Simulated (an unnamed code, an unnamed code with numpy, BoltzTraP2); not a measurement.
# K2Se: electron mobility, acoustic against temperature, fitted and tested on a withheld row

System: K2Se, 2 K and 1 Se in the cell, space group Fm-3m. Cell as run: a = 5.271, b = 5.271, c = 5.271 Å, angles 60.0, 60.0, 60.0°, 3 atoms. From the study “What limits the mobility in K2Se”.

Method: DFT LDA, scalar-relativistic, plane waves, PAW (unnamed code). Settings shared by all rows: cutoff 420 eV. The relaxation-time mobilities include in-scattering, computed again from the inputs after a first pass without it. The continuum model cannot tell whether a carrier traps itself on a few atoms, as holes do in many halides and oxides. Two models stand side by side: the polaron model dresses the carrier and counts polar modes alone, while the relaxation-time model keeps the bare mass and adds acoustic and impurity scattering, so their mobilities need not agree. Hellwarth's formula also reads low where kT is well under the phonon energy, by about 3kT/2ħω. These are closed-form models on parabolic, isotropic bands, good for trends.

Models at n = N_ionised = 1e16 cm^-3; no intervalley or optical deformation scattering.

The table, with one value held back:

```csv
temperature (K),"electron mobility, acoustic (cm²/Vs)"
100,76400
150,41600
200,27000
300,14700
400,9570
500,?
700,4130
```

Choose a law, fit it, and give the withheld electron mobility, acoustic (temperature = 500 K).

**Law.** Phonon-limited mobilities often follow a power of the temperature over a limited range, a straight line of ln μ against ln T. Only rows from 200 K up are used. In symbols, ln μ = c0 + c1 ln T, with electron mobility, acoustic in cm²/Vs.

**Fit.** Least squares on 4 rows: the means are 5.88617 for ln T and 9.3229 for ln μ; the sums about the means are Sxx = 0.832076 and Sxy = -1.24682. So c1 = Sxy/Sxx = -1.4984 and c0 = 9.3229 − c1 × 5.88617 = 18.143.

| temperature (K) | ln T | ln μ | computed | fit | computed − fit |
| --- | --- | --- | --- | --- | --- |
| 200 | 5.2983 | 10.2036 | 27000 | 27011.8 | -11.8 |
| 300 | 5.7038 | 9.5956 | 14700 | 14712.1 | -12.1 |
| 400 | 5.9915 | 9.1664 | 9570 | 9559.9 | 10.1 |
| 700 | 6.5511 | 8.3260 | 4130 | 4133.3 | -3.3 |

The exponent is c1 = -1.5, so μ goes as T^-1.5 over this range. This recovers the T^(−3/2) law that the deformation-potential formula has built in.

**Prediction.** At temperature = 500 K, ln T = 6.2146, the fit gives ln μ = 8.8310, so the law predicts 6843.4 cm²/Vs. The computed value is 6850 cm²/Vs, 6.6 above the prediction (0.1 % of it). The row lies between fitted rows, so this is an interpolation.

Measured cost of this study's runs, whether or not they are used above (LDA, K2Se, 3 atoms), all on 2 threads of Intel Xeon 6975P-C (Granite Rapids), shared host:

| program | run | k-mesh | cutoff | dense mesh | runs | wall time |
| --- | --- | --- | --- | --- | --- | --- |
| unnamed code | SCF | 4×4×4 | 420 eV | – | 1 | 0.53 s |
| unnamed code | cell relaxation | 6×6×6 | 420 eV | – | 3 | 1.3 to 3.2 s each |
| unnamed code | SCF | 6×6×6 | 420 eV | – | 2 | 0.86 to 1.5 s each |
| unnamed code | SCF, dense-mesh levels and bands, from a saved state | 6×6×6 | 420 eV | 14×14×14 | 1 | 3.1 s |
| unnamed code | SCF and states at listed k-points, from a saved state | 6×6×6 | 420 eV | – | 1 | 2.6 s |
| BoltzTraP2 | BoltzTraP2 interpolation and integration | – | – | 14×14×14 | 1 | 2.9 s |
| unnamed code | SCF and states at listed k-points | 6×6×6 | 420 eV | – | 4 | 0.89 to 1.8 s each |
| unnamed code | relaxation of atoms and states at listed k-points | 6×6×6 | 420 eV | – | 2 | 3.6 s each |
| unnamed code | DFPT phonons | 6×6×6 | 420 eV | – | 1 | 23 s |

[Launcher and loader lines and one remark on files are left out of these logs.]

[Logs are printed without paths, hosts, clocks, repeated set-up lines and the standing remarks that a program may print on its own settings, such as how far it seeks lower states.]

[Hosts, paths, dates, database ids (printed as entryN), source tags and the programs' standing remarks are cut or masked in the printed files.]
